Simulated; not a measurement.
**V_P (−1) in a 54-atom cell of BP (F-43m)**

One charge state (−1) of a vacancy in BP (F-43m), run in a cell of 54 host atoms with 1 P taken out.

Calculated with an electronic-structure code; plane-wave PAW DFT, r2SCAN; relaxation and single points of a defect supercell at fixed charge in a uniform background.

## Step 1: The structure

The cell holds 53 atoms: 27 B and 26 P. Cell: a = 9.767 Å, b = 9.767 Å, c = 9.767 Å, α = 60.0°, β = 60.0°, γ = 60.0°. It derives from BP (space group F-43m). Nearest the centre at fractional (0.250, 0.583, 0.583): B34 at 1.99 Å, B16 at 1.99 Å, B28 at 1.99 Å, B32 at 1.99 Å, P15 at 3.26 Å, P11 at 3.26 Å, P27 at 3.26 Å, P21 at 3.26 Å. The cell carries charge −1.

Known beforehand: the electronic dielectric constant, 9.31, and the static one, 9.42, computed on the host (DFPT, PBEsol, on the r2SCAN cell), and a cell off the functional's own equilibrium shifts the ionic part.

The relaxed host is scaled by +1.5 % along all axes; the dielectric constants are those of the unstrained host.

The cell's shortest repeat is 9.8 Å.

The run is spin-polarised, with the moment locked to 2 μB.

## Step 2: Geometry, r2SCAN

Each atom starts 0.05 Å or so off its site in a random direction: a symmetric start keeps its symmetry, and would miss off-centre moves and Jahn–Teller distortions. Forces are taken on a 2×2×2 shifted mesh. The cell holds 1 electron more than the neutral one, with a uniform background that keeps it neutral on the whole. The moment is locked at 2 μB to get this spin state; other moments, where tried, are runs of their own.

Contents of qm1_M2.relax/input.yaml:

```yaml
crystal:
  lattice:
    - [0.0, 6.90662457, 6.90662457]
    - [6.90662457, 0.0, 6.90662457]
    - [6.90662457, 6.90662457, 0.0]
  atoms:
    - { symbol: B, position: [0.0, 0.0, 0.0] }
    - { symbol: P, position: [0.25, 0.25, 0.25] }
    - { symbol: B, position: [0.0, 0.0, 0.33333333] }
    - { symbol: P, position: [0.25, 0.25, 0.58333333] }
    - { symbol: B, position: [0.0, 0.0, 0.66666667] }
    - { symbol: P, position: [0.25, 0.25, 0.91666667] }
    - { symbol: B, position: [0.0, 0.33333333, 0.0] }
    - { symbol: P, position: [0.25, 0.58333333, 0.25] }
    - { symbol: B, position: [0.0, 0.33333333, 0.33333333] }
    - { symbol: B, position: [0.0, 0.33333333, 0.66666667] }
    - { symbol: P, position: [0.25, 0.58333333, 0.91666667] }
    - { symbol: B, position: [0.0, 0.66666667, 0.0] }
    - { symbol: P, position: [0.25, 0.91666667, 0.25] }
    - { symbol: B, position: [0.0, 0.66666667, 0.33333333] }
    - { symbol: P, position: [0.25, 0.91666667, 0.58333333] }
    - { symbol: B, position: [0.0, 0.66666667, 0.66666667] }
    - { symbol: P, position: [0.25, 0.91666667, 0.91666667] }
    - { symbol: B, position: [0.33333333, 0.0, 0.0] }
    - { symbol: P, position: [0.58333333, 0.25, 0.25] }
    - { symbol: B, position: [0.33333333, 0.0, 0.33333333] }
    - { symbol: P, position: [0.58333333, 0.25, 0.58333333] }
    - { symbol: B, position: [0.33333333, 0.0, 0.66666667] }
    - { symbol: P, position: [0.58333333, 0.25, 0.91666667] }
    - { symbol: B, position: [0.33333333, 0.33333333, 0.0] }
    - { symbol: P, position: [0.58333333, 0.58333333, 0.25] }
    - { symbol: B, position: [0.33333333, 0.33333333, 0.33333333] }
    - { symbol: P, position: [0.58333333, 0.58333333, 0.58333333] }
    - { symbol: B, position: [0.33333333, 0.33333333, 0.66666667] }
    - { symbol: P, position: [0.58333333, 0.58333333, 0.91666667] }
    - { symbol: B, position: [0.33333333, 0.66666667, 0.0] }
    - { symbol: P, position: [0.58333333, 0.91666667, 0.25] }
    - { symbol: B, position: [0.33333333, 0.66666667, 0.33333333] }
    - { symbol: P, position: [0.58333333, 0.91666667, 0.58333333] }
    - { symbol: B, position: [0.33333333, 0.66666667, 0.66666667] }
    - { symbol: P, position: [0.58333333, 0.91666667, 0.91666667] }
    - { symbol: B, position: [0.66666667, 0.0, 0.0] }
    - { symbol: P, position: [0.91666667, 0.25, 0.25] }
    - { symbol: B, position: [0.66666667, 0.0, 0.33333333] }
    - { symbol: P, position: [0.91666667, 0.25, 0.58333333] }
    - { symbol: B, position: [0.66666667, 0.0, 0.66666667] }
    - { symbol: P, position: [0.91666667, 0.25, 0.91666667] }
    - { symbol: B, position: [0.66666667, 0.33333333, 0.0] }
    - { symbol: P, position: [0.91666667, 0.58333333, 0.25] }
    - { symbol: B, position: [0.66666667, 0.33333333, 0.33333333] }
    - { symbol: P, position: [0.91666667, 0.58333333, 0.58333333] }
    - { symbol: B, position: [0.66666667, 0.33333333, 0.66666667] }
    - { symbol: P, position: [0.91666667, 0.58333333, 0.91666667] }
    - { symbol: B, position: [0.66666667, 0.66666667, 0.0] }
    - { symbol: P, position: [0.91666667, 0.91666667, 0.25] }
    - { symbol: B, position: [0.66666667, 0.66666667, 0.33333333] }
    - { symbol: P, position: [0.91666667, 0.91666667, 0.58333333] }
    - { symbol: B, position: [0.66666667, 0.66666667, 0.66666667] }
    - { symbol: P, position: [0.91666667, 0.91666667, 0.91666667] }
  host:
    repeats: [3, 3, 3]
    atoms:
      - { symbol: B, position: [0.0, 0.0, 0.0] }
      - { symbol: P, position: [0.75, 0.75, 0.75] }
total_charge: -1
basis:
  ecutwfc: 500
  xc_grid: 2
hamiltonian:
  xc: r2scan
  pseudopotentials: { kind: paw, paw: { folder: soft_1 } }
kpoints:
  mp_grid: { grid: [2, 2, 2], shift: [0.5, 0.5, 0.5] }
magnetization:
  spin_polarized: true
  initial_magnetization: 2
  spin_locking: { lock_magnetization: hard }
scf:
  occupations: { method: fixed }
  max_iter: 60
output:
  forces: true
  charged_corrections:
    epsilon: 9.31
    static_epsilon: 9.42
    defect_position: [0.25, 0.583333, 0.583333]
relax:
  f_tol: 0.02
  max_steps: 80
  random_displacement: { amplitude: 0.05, seed: 4838 }
checkpoint:
  write: "../qm1_M2.relax.run"
  compress: false
  write_wavefunctions: true
  write_every: 100000
```

On the command line:

```bash
$ dft run input.yaml --threads 4 --pin off --max-ram 7536MiB --backend cpu --events-out ev --progress --plain --runs-dir out
```

Numbers of over 12 decimals in the logs are rounded to 6 here.

Log:

```text
[... repeated set-up lines and file paths are left out, and long positions are rounded to six places ...]
Warning: This run holds its total moment fixed (magnetization.spin_locking.lock_magnetization: hard) and mixes its density by anderson or broyden (scf.mixing.algorithm, typed or taken by auto). [...]
Engine: dft, x86_64-unknown-linux-gnu
Pseudopotentials: kind: paw
Pseudopotential: B, paw, valence charge 3, recommended cutoff 500 eV (meta_gga), soft_1/B.paw
Pseudopotential: P, paw, valence charge 5, recommended cutoff 500 eV (meta_gga), soft_1/P.paw
Functional definition: r2SCAN
  parameter k0 = 0.174
  parameter k1 = 0.065
  parameter a1 = 4.9479
  exchange = r2scan_x(k0 = k0, k1 = k1, a1 = a1)
  correlation = r2scan_c
Crystal: 53 atoms, lattice volume = 658.912 Å³
Basis set: ecut = 500 eV, 16625 PW (Γ), exchange–correlation on 144×144×144 points (8 copies of the dense FFT grid, shifted against one another)
Bands: 160, of which v1, the nominal top of the filled ones, is band 106 counted from 1 (105 counted from 0)
Symmetry: 1 space group operations
k-points: 4 of 8 (time reversal used)
Non-local potential: B, projectors of the file, l = 0: 2, l = 1: 2, l = 2: 1
Non-local potential: P, projectors of the file, l = 0: 2, l = 1: 2, l = 2: 1
PAW form: soft (Blöchl's): semilocal exchange-correlation on the pseudo side does not see the compensation charge
PAW frozen core: B, regenerated for the run's functional (the file was generated under x = pbe(κ = 0.804, μ = 0.219515), c = pbe(β = 0.066725))
PAW frozen core: P, regenerated for the run's functional (the file was generated under x = pbe(κ = 0.804, μ = 0.219515), c = pbe(β = 0.066725))
PAW one-centre angular grid: B, 302 points (default); XC on 223 of its mesh's 2233 points in the sphere
PAW one-centre angular grid: P, 302 points (default); XC on 160 Gauss nodes
Initial density: superposition of atomic densities (chi_scale 0.1, normalization cell)
Starting moments: Σ|m| = 2 μB on 53 of 53 sites
Initial wavefunctions: pseudopotential atomic-orbital guess
Functional: x = r2scan, c = r2scan; τ floored in thin density (d = 2e-4 eV/Å³)
SCF iter   1: F=—  HF=-23980.739868 eV  |F-HF|=—  |Δ(HF+E_count)|=         —  Δρ=3.89e-2 (↑3.89e-2 ↓3.86e-2)  dr2=4.11e1  dr2_τ=1.20e0  dr2_m=1.59e-1  M=2.000 μB ∫|m|=2.007 μB  β_m=1.20  ethr=3.10e-3  ⟨swp⟩=5.4  Hψ=4855  notcnv=0  defer=400
preconditioner: auto → Resta (q_TF=auto, 2.258 Å⁻¹)  ε∞=4.5  [insulator: Δε(μ)=0.006 eV  Ē_g=11.254 eV  n_scr=136 (ndim 8)  ℏωp=21.1 eV  f_vac=0.000  ε∞_Penn≈4.5]
spin=Collinear: Resta preconditioning applied to the charge; magnetization (m = ρ↑ − ρ↓) channel mixes plain (no charge-response kernel on spin).
SCF iter   2: F=—  HF=-23976.139831 eV  |F-HF|=—  |Δ(HF+E_count)|=    4.60e0  Δρ=2.68e-2 (↑2.68e-2 ↓2.67e-2)  dr2=1.87e1  dr2_τ=3.92e-2  dr2_m=9.55e-3  M=2.000 μB ∫|m|=2.184 μB  β_m=1.20  ethr=3.10e-3  ⟨swp⟩=2.5  Hψ=2022  notcnv=0  defer=412  κ⁻¹=1.0e0(r=1)
SCF iter   3: F=—  HF=-23973.646478 eV  |F-HF|=—  |Δ(HF+E_count)|=    2.49e0  Δρ=9.88e-3 (↑9.88e-3 ↓9.83e-3)  dr2=2.27e0  dr2_τ=9.07e-3  dr2_m=1.02e-2  M=2.000 μB ∫|m|=2.295 μB  β_m=1.20  ethr=3.10e-3  ⟨swp⟩=2.4  Hψ=2475  notcnv=0  defer=409  κ⁻¹=6.7e-2(r=2)
SCF iter   4: F=—  HF=-23973.649561 eV  |F-HF|=—  |Δ(HF+E_count)|=   3.08e-3  Δρ=4.77e-3 (↑4.77e-3 ↓4.74e-3)  dr2=6.16e-1  dr2_τ=1.75e-3  dr2_m=8.54e-4  M=2.000 μB ∫|m|=2.249 μB  β_m=1.20  ethr=1.07e-3  ⟨swp⟩=3.0  Hψ=1592  notcnv=0  defer=414  κ⁻¹=8.7e-3(r=3)
SCF iter   5: F=—  HF=-23973.619615 eV  |F-HF|=—  |Δ(HF+E_count)|=   2.99e-2  Δρ=1.14e-3 (↑1.11e-3 ↓1.14e-3)  dr2=2.20e-2  dr2_τ=3.98e-4  dr2_m=2.59e-3  M=2.000 μB ∫|m|=2.243 μB  β_m=1.20  ethr=2.91e-4  ⟨swp⟩=3.0  Hψ=1854  notcnv=0  defer=415  κ⁻¹=8.9e-4(r=4)
SCF iter   6: F=—  HF=-23973.640362 eV  |F-HF|=—  |Δ(HF+E_count)|=   2.07e-2  Δρ=8.44e-4 (↑8.44e-4 ↓6.98e-4)  dr2=9.26e-3  dr2_τ=1.92e-4  dr2_m=6.15e-4  M=2.000 μB ∫|m|=2.266 μB  β_m=1.20  ethr=1.04e-5  ⟨swp⟩=3.8  Hψ=1900  notcnv=0  defer=416  κ⁻¹=1.6e-4(r=5)
SCF iter   7: F=—  HF=-23973.648833 eV  |F-HF|=—  |Δ(HF+E_count)|=   8.47e-3  Δρ=8.06e-4 (↑8.06e-4 ↓4.49e-4)  dr2=7.22e-3  dr2_τ=1.03e-4  dr2_m=9.52e-4  M=2.000 μB ∫|m|=2.279 μB  β_m=1.20  ethr=4.37e-6  ⟨swp⟩=3.8  Hψ=1736  notcnv=0  defer=416  κ⁻¹=6.3e-5(r=6)
SCF iter   8: F=—  HF=-23973.653848 eV  |F-HF|=—  |Δ(HF+E_count)|=   5.02e-3  Δρ=8.63e-4 (↑8.63e-4 ↓3.96e-4)  dr2=8.38e-3  dr2_τ=9.50e-5  dr2_m=1.16e-3  M=2.000 μB ∫|m|=2.294 μB  β_m=1.20  ethr=3.41e-6  ⟨swp⟩=3.0  Hψ=1854  notcnv=0  defer=416  κ⁻¹=5.8e-6(r=7)
SCF iter   9: F=—  HF=-23973.647398 eV  |F-HF|=—  |Δ(HF+E_count)|=   6.45e-3  Δρ=8.02e-4 (↑8.02e-4 ↓3.59e-4)  dr2=7.71e-3  dr2_τ=8.39e-5  dr2_m=9.79e-4  M=2.000 μB ∫|m|=2.273 μB  β_m=1.20  ethr=3.41e-6  ⟨swp⟩=3.6  Hψ=1717  notcnv=0  defer=416  κ⁻¹=2.7e-6(r=8)
SCF iter  10: F=—  HF=-23973.636915 eV  |F-HF|=—  |Δ(HF+E_count)|=   1.05e-2  Δρ=6.56e-4 (↑6.56e-4 ↓3.71e-4)  dr2=7.10e-3  dr2_τ=6.80e-5  dr2_m=4.78e-4  M=2.000 μB ∫|m|=2.257 μB  β_m=1.20  ethr=3.41e-6  ⟨swp⟩=5.0  Hψ=2131  notcnv=0  defer=416  κ⁻¹=2.0e-6(r=8)
SCF iter  11: F=—  HF=-23973.636603 eV  |F-HF|=—  |Δ(HF+E_count)|=   3.12e-4  Δρ=4.97e-4 (↑4.97e-4 ↓3.38e-4)  dr2=4.03e-3  dr2_τ=4.58e-5  dr2_m=1.87e-4  M=2.000 μB ∫|m|=2.257 μB  β_m=1.20  ethr=3.35e-6  ⟨swp⟩=2.9  Hψ=1529  notcnv=0  defer=416  κ⁻¹=2.4e-5(r=8)
SCF iter  12: F=—  HF=-23973.636436 eV  |F-HF|=—  |Δ(HF+E_count)|=   1.67e-4  Δρ=1.76e-4 (↑1.76e-4 ↓1.36e-4)  dr2=4.32e-4  dr2_τ=5.36e-6  dr2_m=6.11e-5  M=2.000 μB ∫|m|=2.257 μB  β_m=1.20  ethr=1.90e-6  ⟨swp⟩=3.5  Hψ=1873  notcnv=0  defer=416  κ⁻¹=1.9e-2(r=7)
SCF iter  13: F=—  HF=-23973.637159 eV  |F-HF|=—  |Δ(HF+E_count)|=   7.23e-4  Δρ=1.53e-4 (↑1.53e-4 ↓8.29e-5)  dr2=2.90e-4  dr2_τ=2.90e-6  dr2_m=5.13e-5  M=2.000 μB ∫|m|=2.254 μB  β_m=1.20  ethr=2.04e-7  ⟨swp⟩=3.5  Hψ=1825  notcnv=0  defer=416  κ⁻¹=1.4e-2(r=7)
SCF iter  14: F=—  HF=-23973.638469 eV  |F-HF|=—  |Δ(HF+E_count)|=   1.31e-3  Δρ=2.24e-4 (↑2.24e-4 ↓7.09e-5)  dr2=3.94e-4  dr2_τ=4.81e-6  dr2_m=1.09e-4  M=2.000 μB ∫|m|=2.254 μB  β_m=1.20  ethr=1.37e-7  ⟨swp⟩=4.5  Hψ=2274  notcnv=0  defer=416  κ⁻¹=1.3e-2(r=7)
SCF iter  15: F=—  HF=-23973.644149 eV  |F-HF|=—  |Δ(HF+E_count)|=   5.68e-3  Δρ=4.73e-4 (↑4.73e-4 ↓1.41e-4)  dr2=1.82e-3  dr2_τ=2.28e-5  dr2_m=4.84e-4  M=2.000 μB ∫|m|=2.260 μB  β_m=1.20  ethr=1.37e-7  ⟨swp⟩=5.2  Hψ=2777  notcnv=0  defer=416  κ⁻¹=1.5e-2(r=7)
SCF iter  16: F=—  HF=-23973.660240 eV  |F-HF|=—  |Δ(HF+E_count)|=   1.61e-2  Δρ=8.01e-4 (↑8.01e-4 ↓2.19e-4)  dr2=6.87e-3  dr2_τ=7.37e-5  dr2_m=1.20e-3  M=2.000 μB ∫|m|=2.324 μB  β_m=1.20  ethr=1.37e-7  ⟨swp⟩=6.2  Hψ=3175  notcnv=0  defer=416  κ⁻¹=2.2e-3(r=7)
[...]
SCF iter   3: F=—  HF=-23975.477460 eV  |F-HF|=—  |Δ(HF+E_count)|=   2.95e-4  Δρ=1.24e-4 (↑1.23e-4 ↓1.24e-4)  dr2=3.34e-4  dr2_τ=8.06e-7  dr2_m=2.23e-6  M=2.000 μB ∫|m|=3.300 μB  β_m=1.20  ethr=7.74e-7  ⟨swp⟩=2.1  Hψ=1498  notcnv=0  defer=416  κ⁻¹=2.4e-1(r=2)
SCF iter   4: F=—  HF=-23975.477434 eV  |F-HF|=—  |Δ(HF+E_count)|=   2.66e-5  Δρ=4.02e-5 (↑3.94e-5 ↓4.02e-5)  dr2=3.94e-5  dr2_τ=8.94e-8  dr2_m=8.93e-7  M=2.000 μB ∫|m|=3.302 μB  β_m=1.20  ethr=1.57e-7  ⟨swp⟩=2.6  Hψ=1537  notcnv=0  defer=400  κ⁻¹=1.2e-2(r=3)
SCF iter   5: F=—  HF=-23975.477248 eV  |F-HF|=—  |Δ(HF+E_count)|=   1.86e-4  Δρ=1.90e-5 (↑1.90e-5 ↓1.88e-5)  dr2=6.70e-6  dr2_τ=3.91e-8  dr2_m=1.96e-7  M=2.000 μB ∫|m|=3.302 μB  β_m=1.20  ethr=1.86e-8  ⟨swp⟩=3.0  Hψ=1722  notcnv=0  defer=397  κ⁻¹=5.2e-3(r=4)
SCF iter   6: F=—  HF=-23975.477250 eV  |F-HF|=—  |Δ(HF+E_count)|=   1.90e-6  Δρ=9.57e-6 (↑8.53e-6 ↓9.57e-6)  dr2=1.58e-6  dr2_τ=5.22e-9  dr2_m=4.56e-8  M=2.000 μB ∫|m|=3.301 μB  β_m=1.20  ethr=3.16e-9  ⟨swp⟩=2.6  Hψ=1679  notcnv=0  defer=397  κ⁻¹=5.7e-4(r=5)
SCF iter   7: F=—  HF=-23975.477251 eV  |F-HF|=—  |Δ(HF+E_count)|=   7.43e-7  Δρ=4.02e-6 (↑4.00e-6 ↓4.02e-6)  dr2=3.29e-7  dr2_τ=1.41e-9  dr2_m=5.81e-9  M=2.000 μB ∫|m|=3.301 μB  β_m=1.20  ethr=7.45e-10  ⟨swp⟩=2.9  Hψ=1731  notcnv=0  defer=397  κ⁻¹=1.5e-4(r=6)
SCF iter   8: F=-23975.477251 eV  HF=-23975.477251 eV  |F-HF|=2.53e-8  |Δ(HF+E_count)|=   1.52e-7  Δρ=1.75e-6 (↑1.75e-6 ↓1.55e-6)  dr2=6.34e-8  dr2_τ=3.07e-10  dr2_m=1.24e-9  M=2.000 μB ∫|m|=3.301 μB  ethr=4.72e-11  ⟨swp⟩=5.0  Hψ=3581  notcnv=0
SCF 5 converged in 8 iterations: F = -23975.477251 eV  dr2 = 6.34e-8
relax step   5: F+E_penalty+E_count = -23975.47725077 eV  Δ(F+E_penalty+E_count) = -3.135e-3 eV  max|allowed force component| = 1.197e-2 eV/Å  Δτ_max = 0.0130 Å  (8 SCF iters, accepted)
NSCF: frozen V_eff on 4 k-points
the band table was solved once a step of the walk had ended and its energy, with any forces and stress, was formed, with the checks that follow a solve (7935 applications of the Hamiltonian). They found nothing against the state; [...]
iter 1 solved again at ethr=3.00e-11 eV; its pass at ethr=3.10e-3 eV (dr2=6.35e-8 eV) is discarded
SCF iter   1: F=—  HF=-23975.477251 eV  |F-HF|=—  |Δ(HF+E_count)|=         —  Δρ=1.75e-6 (↑1.75e-6 ↓1.55e-6)  dr2=6.35e-8  dr2_τ=3.07e-10  dr2_m=1.24e-9  M=2.000 μB ∫|m|=3.301 μB  β_m=1.20  ethr=3.00e-11  ⟨swp⟩=1.0  Hψ=3552  notcnv=0
SCF iter   2: F=-23975.477251 eV  HF=-23975.477251 eV  |F-HF|=1.74e-8  |Δ(HF+E_count)|=   1.80e-8  Δρ=1.26e-6 (↑1.26e-6 ↓1.20e-6)  dr2=3.61e-8  dr2_τ=1.34e-10  dr2_m=1.65e-10  M=2.000 μB ∫|m|=3.301 μB  ethr=3.00e-11  ⟨swp⟩=4.0  Hψ=2769  notcnv=0
SCF 6 converged in 2 iterations: F = -23975.477251 eV  dr2 = 3.61e-8
NSCF: frozen V_eff on 4 k-points
the band table was solved once a step of the walk had ended and its energy, with any forces and stress, was formed, with the checks that follow a solve (4943 applications of the Hamiltonian). They found nothing against the state; [...]
SCF converged after 2 iterations
Stability not checked: this state was not tested for a lower state beside it, because the mixer in use, unlike msr1, does not test its closes by its own steps (another_mixer; see scf.mixing.algorithm and scf.lower_state_search)
Magnetization: 2.0000 μB (107.0000 up, 105.0000 down)
Absolute magnetization: 3.3110 μB (∫|ρ↑−ρ↓|, with the PAW one-centre terms)
Spin contamination: 0.3903 ħ² per cell (⟨S²⟩ above its minimum at these occupations)
Per-site moments (μB) at R_I (Å): [(0.00477288, 0.822584), (-0.000786882, 0.823048), (0.010885, 0.822190), [... 50 left out ...]
Free energy (F): -23975.477251 eV
Harris-Foulkes:  -23975.477251 eV  (|F-HF|=1.74e-8)
Internal energy: -23975.477251 eV  (E = F + TS)
E sigma→0 (E₀):  -23975.477251 eV
Fermi energy:    9.510727 (↑ 9.510727, ↓ 8.351650) eV
--- Per-component energies (eV) ---
  E_band       = 348.310691
  E_kinetic    = 3142.090141
  E_local      = -1940.595887  (includes V_loc(G=0)·N_el)
  E_nonlocal   = 1017.126169
  E_hartree    = 562.305732
  E_xc         = -2658.825637
  E_vxc        = -2858.384996  (∫ρ·V_xc dr)
  E_paw        = -16863.773284  (= ΣΔE_a)
  E_vpaw       = -266.524577  (= ΣTr[D̂ρ^β])
  E_aug_tail   = 0.000003  (compensation charges beyond the density's cutoff)
  E_vtau       = 129.988631  (kinetic-family band-sum trace: ∫τ·v_τ [+ j·A + Jᵃ·Aᵃ] dr)
  E_ewald      = -7230.944650
  E_core_change = -2.859838  (= ΣΔE_core)
  E_smearing   = -0.000000  (= −TS)
  E_closure    = 0.000000  (closes the sum)
  E_deformation_potential = -15.167593  (in the stress; not in F)
  Σ components = -23975.477251   (vs F -23975.477251, Δ=0.00e0)
--- Forces (eV/Å), atoms counted from 1 ---
  atom   1  B      0.00087231     0.00035069     0.00049775
  atom   2  P     -0.00184585    -0.00076336     0.00255304
  [... 1 atom left out ...]
  atom   4  P      0.00091511     0.00351617     0.00106034
  [... 3 atoms left out ...]
  atom   8  P      0.00127851     0.00327997     0.00220070
  [... 4 atoms left out ...]
  atom  13  P      0.00149830     0.00006933    -0.00025757
  [... 1 atom left out ...]
  atom  15  P     -0.00018308    -0.00234706    -0.00070148
  atom  16  B      0.00874129    -0.00808025     0.00141070
  [... 4 atoms left out ...]
  atom  21  P      0.00115378    -0.00375136    -0.00285055
  [... 3 atoms left out ...]
  atom  25  P     -0.00157994    -0.00079948    -0.00002118
  [... 2 atoms left out ...]
  atom  28  B     -0.00935964     0.01030093    -0.01204572
  [... 3 atoms left out ...]
  atom  32  B      0.00421842     0.00930734    -0.00154050
  [... 1 atom left out ...]
  atom  34  B      0.00467995    -0.00856705    -0.00171026
  [... 19 atoms left out ...]
  max |Σ_I F_I| component: 4.90e-3 eV/Å
--- Charged-cell corrections in eV (Makov–Payne, q = -1.000 e, ε = 9.420) ---
  F (periodic)     = -23975.477251  (uncorrected; the corrections below are reported, never added to it)
  E_corr1          = +0.253689  (monopole, q²α_M/2εL)
  F Makov-Payne    = -23975.223562  (F + E_corr1; no measured alignment; for a localised charge, not one spread in a band: unchecked)
  no potential alignment in this run, which stands beside a crystal: run the host's input off dft write-host-input, and read the two finished runs by dft place-levels (neither reads a slab, a wire or a sheet, whose cell leaves a vacuum)
--- Band table (eV; the first three rows and the last of 8) ---
  k-point 0 ↑: bands = ["-7.4774", "-6.4970", "-5.9091", "-5.8968", [... 152 left out ...] "14.7182", "14.7353", "14.9526", "15.0520"]
  k-point 1 ↑: bands = ["-7.1581", "-6.8150", "-6.4883", "-6.2005", [... 152 left out ...] "14.4755", "14.5665", "14.6616", "14.7287"]
  [... further k-points left out ...]
--- Relaxed structure (5 steps of the walk, 4 accepted, 0 SCFs on fresh bases) ---
  F+E_penalty+E_count = -23975.47725077 eV   max|allowed force component| = 1.197e-2 eV/Å
  atoms:
    - { symbol: B, position: [1.0085855203105498e-5, 0.000628, 0.000188] }
    - { symbol: P, position: [0.250283, 0.250143, 0.250239] }
    [... 1 atom left out ...]
    - { symbol: P, position: [0.249705, 0.253826, 0.583204] }
    [... 3 atoms left out ...]
    - { symbol: P, position: [0.250806, 0.584592, 0.250636] }
    [... 4 atoms left out ...]
    - { symbol: P, position: [0.250715, 0.914519, 0.251527] }
    [... 1 atom left out ...]
    - { symbol: P, position: [0.250706, 0.914167, 0.584087] }
    - { symbol: B, position: [-0.023300, 0.673642, 0.675381] }
    [... 4 atoms left out ...]
    - { symbol: P, position: [0.580686, 0.253720, 0.583263] }
    [... 3 atoms left out ...]
    - { symbol: P, position: [0.581477, 0.584578, 0.250630] }
    [... 2 atoms left out ...]
    - { symbol: B, position: [0.338575, 0.318318, 0.672025] }
    [... 3 atoms left out ...]
    - { symbol: B, position: [0.341974, 0.674085, 0.309563] }
    [... 1 atom left out ...]
    - { symbol: B, position: [0.342078, 0.673837, 0.675361] }
    [... 19 atoms left out ...]
```

Wall time 3.8 min (4 threads of Intel Xeon Platinum 8375C at 2.90GHz (Ice Lake), shared host); peak memory 3.6 GiB.

[end of part 1 of 2]

[Logs are printed without paths, hosts, clocks, repeated set-up lines and the standing remarks that a program may print on its own settings, such as how far it seeks lower states.]

[Hosts, paths, dates, database ids (printed as entryN), source tags and the programs' standing remarks are cut or masked in the printed files.]

[A defect's name tells the site on which it was built; relaxed atoms can leave that site.]

[For some hosts the program warned that the k-mesh of the response run may be too coarse for force constants and the static dielectric constant; such warnings are not shown here.]
